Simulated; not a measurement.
## V_Br (site 1) (0) in a 72-atom cell of SrBr2 (Pnma)

One charge state (0) of a vacancy in SrBr2 (Pnma), run in a cell of 72 host atoms with 1 Br taken out.

Main program and level: unnamed code; plane-wave PAW DFT, PBEsol; relaxation and single points of a defect supercell.

**1. The structure**

The cell holds 71 atoms: 24 Sr and 47 Br. Cell: a = 11.228 Å, b = 14.057 Å, c = 15.403 Å, α = 90.0°, β = 90.0°, γ = 90.0°. It derives from SrBr2 (space group Pnma). Nearest the centre at fractional (0.625, 0.417, 0.440): Sr4 at 3.04 Å, Sr28 at 3.04 Å, Sr36 at 3.05 Å, Br11 at 3.79 Å, Br34 at 3.79 Å, Br30 at 3.84 Å, Br41 at 3.87 Å, Br5 at 4.06 Å.

Coordinates:

```xyz
71
Lattice="11.2284 0.0000 0.0000 0.0000 14.0567 0.0000 0.0000 0.0000 15.4034" Properties=species:S:1:pos:R:3 pbc="T T T"
Sr    9.3400    1.1714    1.0496
Sr    1.8883    3.5142    6.6521
Sr    3.7258    1.1714    2.8012
Sr    7.5025    3.5142    4.9005
Br    4.3842    3.5142    4.7567
Br    6.8442    1.1714    2.9450
Br    1.4026    1.1714    4.7745
Br    1.2300    1.1714    0.9059
Br    7.0168    1.1714    6.7780
Br    9.8258    3.5142    2.9272
Br    9.9984    3.5142    6.7958
Br    4.2116    3.5142    0.9236
Sr    9.3400    1.1714    8.7513
Sr    1.8883    3.5142   14.3538
Sr    3.7258    1.1714   10.5029
Sr    7.5025    3.5142   12.6022
Br    4.3842    3.5142   12.4584
Br    6.8442    1.1714   10.6466
Br    1.4026    1.1714   12.4762
Br    1.2300    1.1714    8.6076
Br    7.0168    1.1714   14.4797
Br    9.8258    3.5142   10.6289
Br    9.9984    3.5142   14.4975
Br    4.2116    3.5142    8.6253
Sr    9.3400    5.8570    1.0496
Sr    1.8883    8.1997    6.6521
Sr    3.7258    5.8570    2.8012
Sr    7.5025    8.1997    4.9005
Br    4.3842    8.1997    4.7567
Br    6.8442    5.8570    2.9450
Br    1.4026    5.8570    4.7745
Br    1.2300    5.8570    0.9059
Br    9.8258    8.1997    2.9272
Br    9.9984    8.1997    6.7958
Br    4.2116    8.1997    0.9236
Sr    9.3400    5.8570    8.7513
Sr    1.8883    8.1997   14.3538
Sr    3.7258    5.8570   10.5029
Sr    7.5025    8.1997   12.6022
Br    4.3842    8.1997   12.4584
Br    6.8442    5.8570   10.6466
Br    1.4026    5.8570   12.4762
Br    1.2300    5.8570    8.6076
Br    7.0168    5.8570   14.4797
Br    9.8258    8.1997   10.6289
Br    9.9984    8.1997   14.4975
Br    4.2116    8.1997    8.6253
Sr    9.3400   10.5425    1.0496
Sr    1.8883   12.8853    6.6521
Sr    3.7258   10.5425    2.8012
Sr    7.5025   12.8853    4.9005
Br    4.3842   12.8853    4.7567
Br    6.8442   10.5425    2.9450
Br    1.4026   10.5425    4.7745
Br    1.2300   10.5425    0.9059
Br    7.0168   10.5425    6.7780
Br    9.8258   12.8853    2.9272
Br    9.9984   12.8853    6.7958
Br    4.2116   12.8853    0.9236
Sr    9.3400   10.5425    8.7513
Sr    1.8883   12.8853   14.3538
Sr    3.7258   10.5425   10.5029
Sr    7.5025   12.8853   12.6022
Br    4.3842   12.8853   12.4584
Br    6.8442   10.5425   10.6466
Br    1.4026   10.5425   12.4762
Br    1.2300   10.5425    8.6076
Br    7.0168   10.5425   14.4797
Br    9.8258   12.8853   10.6289
Br    9.9984   12.8853   14.4975
Br    4.2116   12.8853    8.6253
```

Known beforehand: the electronic dielectric constant, (3.26, 3.26, 3.29), and the static one, (6.43, 6.55, 6.35), from a response run on this crystal (DFPT, PBEsol) at that run's own cell.

The cell's shortest repeat is 11.2 Å.

The run is spin-polarised, with the moment locked to 1 μB.

**2. Relaxing the atoms, PBEsol**

Random displacements of about 0.05 Å break the site symmetry at the start, so that the relaxation can reach a distorted minimum if there is one. Forces are taken at one point at (¼, ¼, ¼). The electron count is odd, so at least one spin is unpaired; this run locks the moment at 1 μB.

File q0_M1.relax/input.yaml:

```yaml
crystal:
  lattice:
    - [11.2283681, 0.0, 0.0]
    - [0.0, 4.68556281, 0.0]
    - [0.0, 0.0, 7.70168959]
  atoms:
    - { symbol: Sr, position: [0.83182333, 0.25, 0.13628497] }
    - { symbol: Sr, position: [0.16817667, 0.75, 0.86371503] }
    - { symbol: Sr, position: [0.33182333, 0.25, 0.36371503] }
    - { symbol: Sr, position: [0.66817667, 0.75, 0.63628497] }
    - { symbol: Br, position: [0.39045606, 0.75, 0.61762279] }
    - { symbol: Br, position: [0.60954394, 0.25, 0.38237721] }
    - { symbol: Br, position: [0.12491414, 0.25, 0.6199282] }
    - { symbol: Br, position: [0.10954394, 0.25, 0.11762279] }
    - { symbol: Br, position: [0.62491414, 0.25, 0.8800718] }
    - { symbol: Br, position: [0.87508586, 0.75, 0.3800718] }
    - { symbol: Br, position: [0.89045606, 0.75, 0.88237721] }
    - { symbol: Br, position: [0.37508586, 0.75, 0.1199282] }
  supercell: [1, 3, 2]
  defects: [{ vacancy: 32 }]
basis:
  ecutwfc: 420
  xc_grid: 2
hamiltonian:
  xc: pbesol
  pseudopotentials: { kind: paw, paw: { folder: soft_1 }, xc_functional: pbe }
kpoints:
  mp_grid: { grid: [1, 1, 1], shift: [0.25, 0.25, 0.25] }
magnetization:
  spin_polarized: true
  initial_magnetization: 1
  spin_locking: { lock_magnetization: hard }
scf:
  occupations: { method: fixed }
  max_iter: 80
output:
  forces: true
  charged_corrections: { epsilon: [3.26, 3.26, 3.29], static_epsilon: [6.43, 6.55, 6.35] }
relax:
  f_tol: 0.02
  max_steps: 80
  random_displacement: { amplitude: 0.05, seed: 7256 }
checkpoint:
  write: "../q0_M1.relax.run"
  compress: false
  write_wavefunctions: true
  write_every: 100000
```

Launch:

```bash
$ dft run input.yaml --threads 4 --pin off --max-ram 15073MiB --backend cpu --events-out ev --progress --plain --runs-dir out
```

Numbers of over 12 decimals in the logs are rounded to 6 here.

What it wrote:

```text
[... repeated set-up lines and file paths are left out, and long positions are rounded to six places ...]
Engine: dft, aarch64-unknown-linux-gnu
Pseudopotentials: kind: paw
Pseudopotential: Sr, paw, valence charge 10, recommended cutoff 420 eV (normal), soft_1/Sr.paw
Pseudopotential: Br, paw, valence charge 7, recommended cutoff 420 eV (normal), soft_1/Br.paw
Functional definition: PBEsol
  exchange = pbesol_x
  correlation = pbesol_c
Crystal: 71 atoms, lattice volume = 2431.172 Å³
Basis set: ecut = 420 eV, 47533 PW (Γ), exchange–correlation on 160×192×216 points (8 copies of the dense FFT grid, shifted against one another)
Bands: 356, of which v1, the nominal top of the filled ones, is band 285 counted from 1 (284 counted from 0)
Symmetry: 1 space group operations
k-points: 1
Non-local potential: Sr, projectors of the file, l = 0: 3, l = 1: 2, l = 2: 2
Non-local potential: Br, projectors of the file, l = 0: 2, l = 1: 2, l = 2: 2
PAW form: soft (Blöchl's): semilocal exchange-correlation on the pseudo side does not see the compensation charge
PAW frozen core: Sr, regenerated for the run's functional, and the local potential with it (the file was generated under x = pbe(κ = 0.804, μ = 0.219515), c = pbe(β = 0.066725))
PAW frozen core: Br, regenerated for the run's functional, and the local potential with it (the file was generated under x = pbe(κ = 0.804, μ = 0.219515), c = pbe(β = 0.066725))
PAW one-centre angular grid: Sr, 110 points (default); XC on 64 Gauss nodes
PAW one-centre angular grid: Br, 110 points (default); XC on 64 Gauss nodes
Initial density: superposition of atomic densities (chi_scale 0.1, normalization cell, long waves kept (reshape's long-wave potential 0.20 eV rms))
Starting moments: Σ|m| = 1 μB on 71 of 71 sites
Initial wavefunctions: pseudopotential atomic-orbital guess
Functional: x = pbesol(κ = 0.804, μ = 0.123457), c = pbesol(β = 0.046)
SCF iter   1: F=—  HF=-212611.024585 eV  |F-HF|=—  |Δ(HF+E_count)|=         —  Δρ=1.89e-2 (↑1.89e-2 ↓1.89e-2)  dr2=8.97e1  dr2_m=3.49e-2  M=1.000 μB ∫|m|=1.026 μB  β_m=0.30  ethr=3.10e-3  ⟨swp⟩=11.0  Hψ=2856  notcnv=0  defer=138
preconditioner: auto → Resta (q_TF=auto, 2.142 Å⁻¹)  ε∞=5.0  [insulator: Δε(μ)=1.002 eV  Ē_g=6.361 eV  n_scr=396 (ndim 8)  ℏωp=12.7 eV  f_vac=0.016  ε∞_Penn≈5.0]
spin=Collinear: Resta preconditioning applied to the charge; magnetization (m = ρ↑ − ρ↓) channel mixes plain (no charge-response kernel on spin).
SCF iter   2: F=—  HF=-212592.977021 eV  |F-HF|=—  |Δ(HF+E_count)|=    1.80e1  Δρ=1.20e-2 (↑1.20e-2 ↓1.20e-2)  dr2=3.90e1  dr2_m=1.88e-2  M=1.000 μB ∫|m|=1.022 μB  β_m=0.57  ethr=3.10e-3  ⟨swp⟩=5.0  Hψ=1086  notcnv=0  defer=136
SCF iter   3: F=—  HF=-212578.593966 eV  |F-HF|=—  |Δ(HF+E_count)|=    1.44e1  Δρ=3.05e-3 (↑3.02e-3 ↓3.05e-3)  dr2=2.16e0  dr2_m=5.19e-4  M=1.000 μB ∫|m|=1.021 μB  β_m=0.78  ethr=3.10e-3  ⟨swp⟩=6.5  Hψ=1988  notcnv=0  defer=136
SCF iter   4: F=—  HF=-212578.439814 eV  |F-HF|=—  |Δ(HF+E_count)|=   1.54e-1  Δρ=1.28e-3 (↑1.28e-3 ↓1.28e-3)  dr2=2.91e-1  dr2_m=1.15e-4  M=1.000 μB ∫|m|=1.024 μB  β_m=0.83  ethr=3.79e-4  ⟨swp⟩=6.5  Hψ=2289  notcnv=0  defer=139
SCF iter   5: F=—  HF=-212578.446177 eV  |F-HF|=—  |Δ(HF+E_count)|=   6.36e-3  Δρ=3.54e-4 (↑3.49e-4 ↓3.54e-4)  dr2=2.39e-2  dr2_m=5.60e-6  M=1.000 μB ∫|m|=1.026 μB  β_m=0.92  ethr=5.12e-5  ⟨swp⟩=5.0  Hψ=1027  notcnv=0  defer=139
SCF iter   6: F=—  HF=-212578.476816 eV  |F-HF|=—  |Δ(HF+E_count)|=   3.06e-2  Δρ=6.91e-5 (↑6.91e-5 ↓6.81e-5)  dr2=9.88e-4  dr2_m=2.22e-6  M=1.000 μB ∫|m|=1.023 μB  β_m=0.96  ethr=4.21e-6  ⟨swp⟩=6.5  Hψ=987  notcnv=0  defer=139
SCF iter   7: F=—  HF=-212578.480470 eV  |F-HF|=—  |Δ(HF+E_count)|=   3.65e-3  Δρ=2.99e-5 (↑2.69e-5 ↓2.99e-5)  dr2=1.50e-4  dr2_m=3.01e-7  M=1.000 μB ∫|m|=1.020 μB  β_m=0.98  ethr=1.74e-7  ⟨swp⟩=3.5  Hψ=1102  notcnv=0  defer=139
SCF iter   8: F=—  HF=-212578.480749 eV  |F-HF|=—  |Δ(HF+E_count)|=   2.80e-4  Δρ=9.03e-6 (↑9.02e-6 ↓9.03e-6)  dr2=1.81e-5  dr2_m=9.19e-9  M=1.000 μB ∫|m|=1.020 μB  β_m=0.99  ethr=2.63e-8  ⟨swp⟩=2.5  Hψ=875  notcnv=0  defer=139
SCF iter   9: F=-212578.480768 eV  HF=-212578.480767 eV  |F-HF|=5.60e-7  |Δ(HF+E_count)|=   1.81e-5  Δρ=1.95e-6 (↑1.94e-6 ↓1.95e-6)  dr2=4.16e-7  dr2_m=2.94e-9  M=1.000 μB ∫|m|=1.020 μB  ethr=1.76e-9  ⟨swp⟩=5.0  Hψ=2110  notcnv=0
SCF 1 converged in 9 iterations: F = -212578.480768 eV  dr2 = 4.16e-7
  greatest PAW one-centre occupation: 0.986 electrons in one spin orbital (limit 2), on the Sr atom at site 27 (counted from 0), in its partial waves of l = 0
relax step   1: F+E_penalty+E_count = -212578.48076804 eV  Δ(F+E_penalty+E_count) = +0.000e0 eV  max|allowed force component| = 3.011e-1 eV/Å  Δτ_max = 0.0000 Å  (9 SCF iters, dr2 threshold 1.00e-5 eV, accepted)
[... the SCF cycles and remarks between the steps are left out from here to the last step ...]
relax step   2: F+E_penalty+E_count = -212578.73904652 eV  Δ(F+E_penalty+E_count) = -2.583e-1 eV  max|allowed force component| = 9.538e-2 eV/Å  Δτ_max = 0.0761 Å  (6 SCF iters, dr2 threshold 5.67e-6 eV, accepted)
relax step   3: F+E_penalty+E_count = -212578.76418796 eV  Δ(F+E_penalty+E_count) = -2.514e-2 eV  max|allowed force component| = 1.183e-2 eV/Å  Δτ_max = 0.0324 Å  (6 SCF iters, dr2 threshold 5.69e-7 eV, accepted)
iter 1 solved again at ethr=6.03e-11 eV; its pass at ethr=3.10e-3 eV (dr2=3.43e-7 eV) is discarded
SCF iter   1: F=—  HF=-212578.764188 eV  |F-HF|=—  |Δ(HF+E_count)|=         —  Δρ=1.52e-6 (↑1.52e-6 ↓1.34e-6)  dr2=3.43e-7  dr2_m=6.69e-10  M=1.000 μB ∫|m|=1.020 μB  β_m=0.30  ethr=6.03e-11  ⟨swp⟩=1.0  Hψ=1837  notcnv=0  defer=139
SCF iter   2: F=—  HF=-212578.764188 eV  |F-HF|=—  |Δ(HF+E_count)|=   6.49e-8  Δρ=1.10e-6 (↑1.10e-6 ↓9.86e-7)  dr2=2.08e-7  dr2_m=3.73e-10  M=1.000 μB ∫|m|=1.020 μB  β_m=0.65  ethr=6.03e-11  ⟨swp⟩=1.5  Hψ=586  notcnv=0  defer=139
SCF iter   3: F=-212578.764188 eV  HF=-212578.764188 eV  |F-HF|=2.26e-8  |Δ(HF+E_count)|=   2.06e-7  Δρ=3.18e-7 (↑3.15e-7 ↓3.18e-7)  dr2=2.12e-8  dr2_m=1.26e-11  M=1.000 μB ∫|m|=1.020 μB  ethr=1.76e-11  ⟨swp⟩=2.0  Hψ=2289  notcnv=0
SCF 4 converged in 3 iterations: F = -212578.764188 eV  dr2 = 2.12e-8
relax step   4: F+E_penalty+E_count = -212578.76418808 eV  Δ(F+E_penalty+E_count) = -1.189e-7 eV  max|allowed force component| = 1.174e-2 eV/Å  Δτ_max = 0.0000 Å  (3 SCF iters, accepted)
NSCF: frozen V_eff on 1 k-points
the band table was solved once a step of the walk had ended and its energy, with any forces and stress, was formed, with the checks that follow a solve (3749 applications of the Hamiltonian). They found nothing against the state; [...]
SCF converged after 3 iterations
Magnetization: 1.0000 μB (285.0000 up, 284.0000 down)
Absolute magnetization: 1.0187 μB (∫|ρ↑−ρ↓|, with the PAW one-centre terms)
Spin contamination: 0.0008 ħ² per cell (⟨S²⟩ above its minimum at these occupations)
Per-site moments (μB) at R_I (Å): [(0.000195232, 1.255056), (0.00184237, 1.253921), (0.000456333, 1.253920), [... 68 left out ...]
Free energy (F): -212578.764188 eV
Harris-Foulkes:  -212578.764188 eV  (|F-HF|=2.26e-8)
Internal energy: -212578.764188 eV  (E = F + TS)
E sigma→0 (E₀):  -212578.764188 eV
Fermi energy:    6.282554 (↑ 6.282554, ↓ 2.637530) eV
--- Per-component energies (eV) ---
  E_band       = -3773.129340
  E_kinetic    = 11802.570413
  E_local      = -28904.902739  (includes V_loc(G=0)·N_el)
  E_nonlocal   = 8062.511146
  E_hartree    = 7722.390458
  E_xc         = -13358.115008
  E_vxc        = -8888.184921  (∫ρ·V_xc dr)
  E_paw        = -170003.258156  (= ΣΔE_a)
  E_vpaw       = -1289.903411  (= ΣTr[D̂ρ^β])
  E_aug_tail   = -0.000398  (compensation charges beyond the density's cutoff)
  E_ewald      = -27907.520988
  E_core_change = 7.561083  (= ΣΔE_core)
  E_smearing   = -0.000000  (= −TS)
  E_closure    = 0.000000  (closes the sum)
  Σ components = -212578.764188   (vs F -212578.764188, Δ=0.00e0)
--- Forces (eV/Å), atoms counted from 1 ---
  atom   1  Sr    -0.00403312     0.00197883     0.00826518
  atom   2  Sr     0.00398691     0.00201153    -0.00032931
  [... 1 atom left out ...]
  atom   4  Sr    -0.01173650     0.00333726    -0.00329169
  atom   5  Br     0.00531499    -0.00381357    -0.00051121
  [... 5 atoms left out ...]
  atom  11  Br     0.00248761     0.00067770     0.00318026
  [... 16 atoms left out ...]
  atom  28  Sr    -0.00779228    -0.00490984    -0.01138671
  atom  29  Br     0.00271108     0.00373913     0.00021744
  atom  30  Br    -0.00188453    -0.00090563     0.00420730
  [... 3 atoms left out ...]
  atom  34  Br     0.00607442    -0.00392585     0.00580962
  [... 1 atom left out ...]
  atom  36  Sr    -0.00220824     0.00213204    -0.00463625
  [... 4 atoms left out ...]
  atom  41  Br     0.00387344     0.00176646    -0.00683901
  [... 5 atoms left out ...]
  atom  47  Br    -0.00045303     0.00541718    -0.00301898
  [... 24 atoms left out ...]
  max |Σ_I F_I| component: 3.99e-4 eV/Å
--- Band table (eV) ---
  k-point 0 ↑: bands = ["-30.4903", "-30.4704", "-30.4679", "-30.4335", [... 348 left out ...] "9.3809", "9.3990", "9.4112", "9.4195"]
  k-point 0 ↓: bands = ["-30.4651", "-30.4436", "-30.4410", "-30.4333", [... 348 left out ...] "9.3909", "9.4083", "9.4223", "9.4286"]
--- Relaxed structure (4 steps of the walk, 4 accepted, 0 SCFs on fresh bases) ---
  F+E_penalty+E_count = -212578.76418808 eV   max|allowed force component| = 1.174e-2 eV/Å
  atoms:
    - { symbol: Sr, position: [0.831347, 0.083551, 0.068823] }
    - { symbol: Sr, position: [0.167884, 0.250504, 0.432245] }
    [... 1 atom left out ...]
    - { symbol: Sr, position: [0.669403, 0.253680, 0.320334] }
    - { symbol: Br, position: [0.391275, 0.251821, 0.310434] }
    [... 5 atoms left out ...]
    - { symbol: Br, position: [0.889495, 0.249898, 0.441477] }
    [... 16 atoms left out ...]
    - { symbol: Sr, position: [0.669449, 0.579485, 0.320576] }
    - { symbol: Br, position: [0.391422, 0.581189, 0.310437] }
    - { symbol: Br, position: [0.607662, 0.416666, 0.191845] }
    [... 3 atoms left out ...]
    - { symbol: Br, position: [0.889668, 0.583504, 0.441434] }
    [... 1 atom left out ...]
    - { symbol: Sr, position: [0.829332, 0.416640, 0.565084] }
    [... 4 atoms left out ...]
    - { symbol: Br, position: [0.608220, 0.416558, 0.687825] }
    [... 5 atoms left out ...]
    - { symbol: Br, position: [0.376194, 0.582221, 0.559718] }
    [... 24 atoms left out ...]
```

Run time: 7 min. Hardware: 4 threads of Arm Neoverse V1, shared host; peak memory 7.9 GiB; 27 min of CPU time.

The steps of the relaxation:

```
step  energy less that of the first step (eV)  largest force component (eV/Å)
   1                                   0.0000                          0.3011
   2                                  -0.2583                          0.0954
   3                                  -0.2834                          0.0118
   4                                  -0.2834                          0.0117
```

The atoms that moved most (Å, from the sites as typed, ahead of the random displacement, the mean shift of all atoms taken out):

```
atom      dx      dy      dz  length
Sr28   0.016  -0.053   0.033   0.064
 Sr4   0.016   0.053   0.029   0.063
Sr36  -0.026   0.001  -0.052   0.058
Br41  -0.013   0.000  -0.056   0.058
Br29   0.013  -0.029   0.020   0.038
 Br5   0.011   0.027   0.020   0.036
Br53   0.006  -0.021   0.023   0.031
 Br6   0.007   0.019   0.022   0.030
```

The largest force component ends at 0.0117 eV/Å, within the tolerance of 0.02 eV/Å. The energy fell by 0.28 eV, counted from the randomly displaced start.

The atoms nearest to the centre after the run:

```
atom  distance (Å)
Sr28         2.979
 Sr4         2.983
Sr36         2.996
Br11         3.784
Br34         3.786
Br41         3.821
Br30         3.828
Br29         4.026
 Br5         4.029
Br47         4.076
Br24         4.079
```

(Continued in part 2 of 2.)

[Logs are printed without paths, hosts, clocks, repeated set-up lines and the standing remarks that a program may print on its own settings, such as how far it seeks lower states.]

[Hosts, paths, dates, database ids (printed as entryN), source tags and the programs' standing remarks are cut or masked in the printed files.]

[A defect's name tells the site on which it was built; relaxed atoms can leave that site.]

[For some hosts the program warned that the k-mesh of the response run may be too coarse for force constants and the static dielectric constant; such warnings are not shown here.]
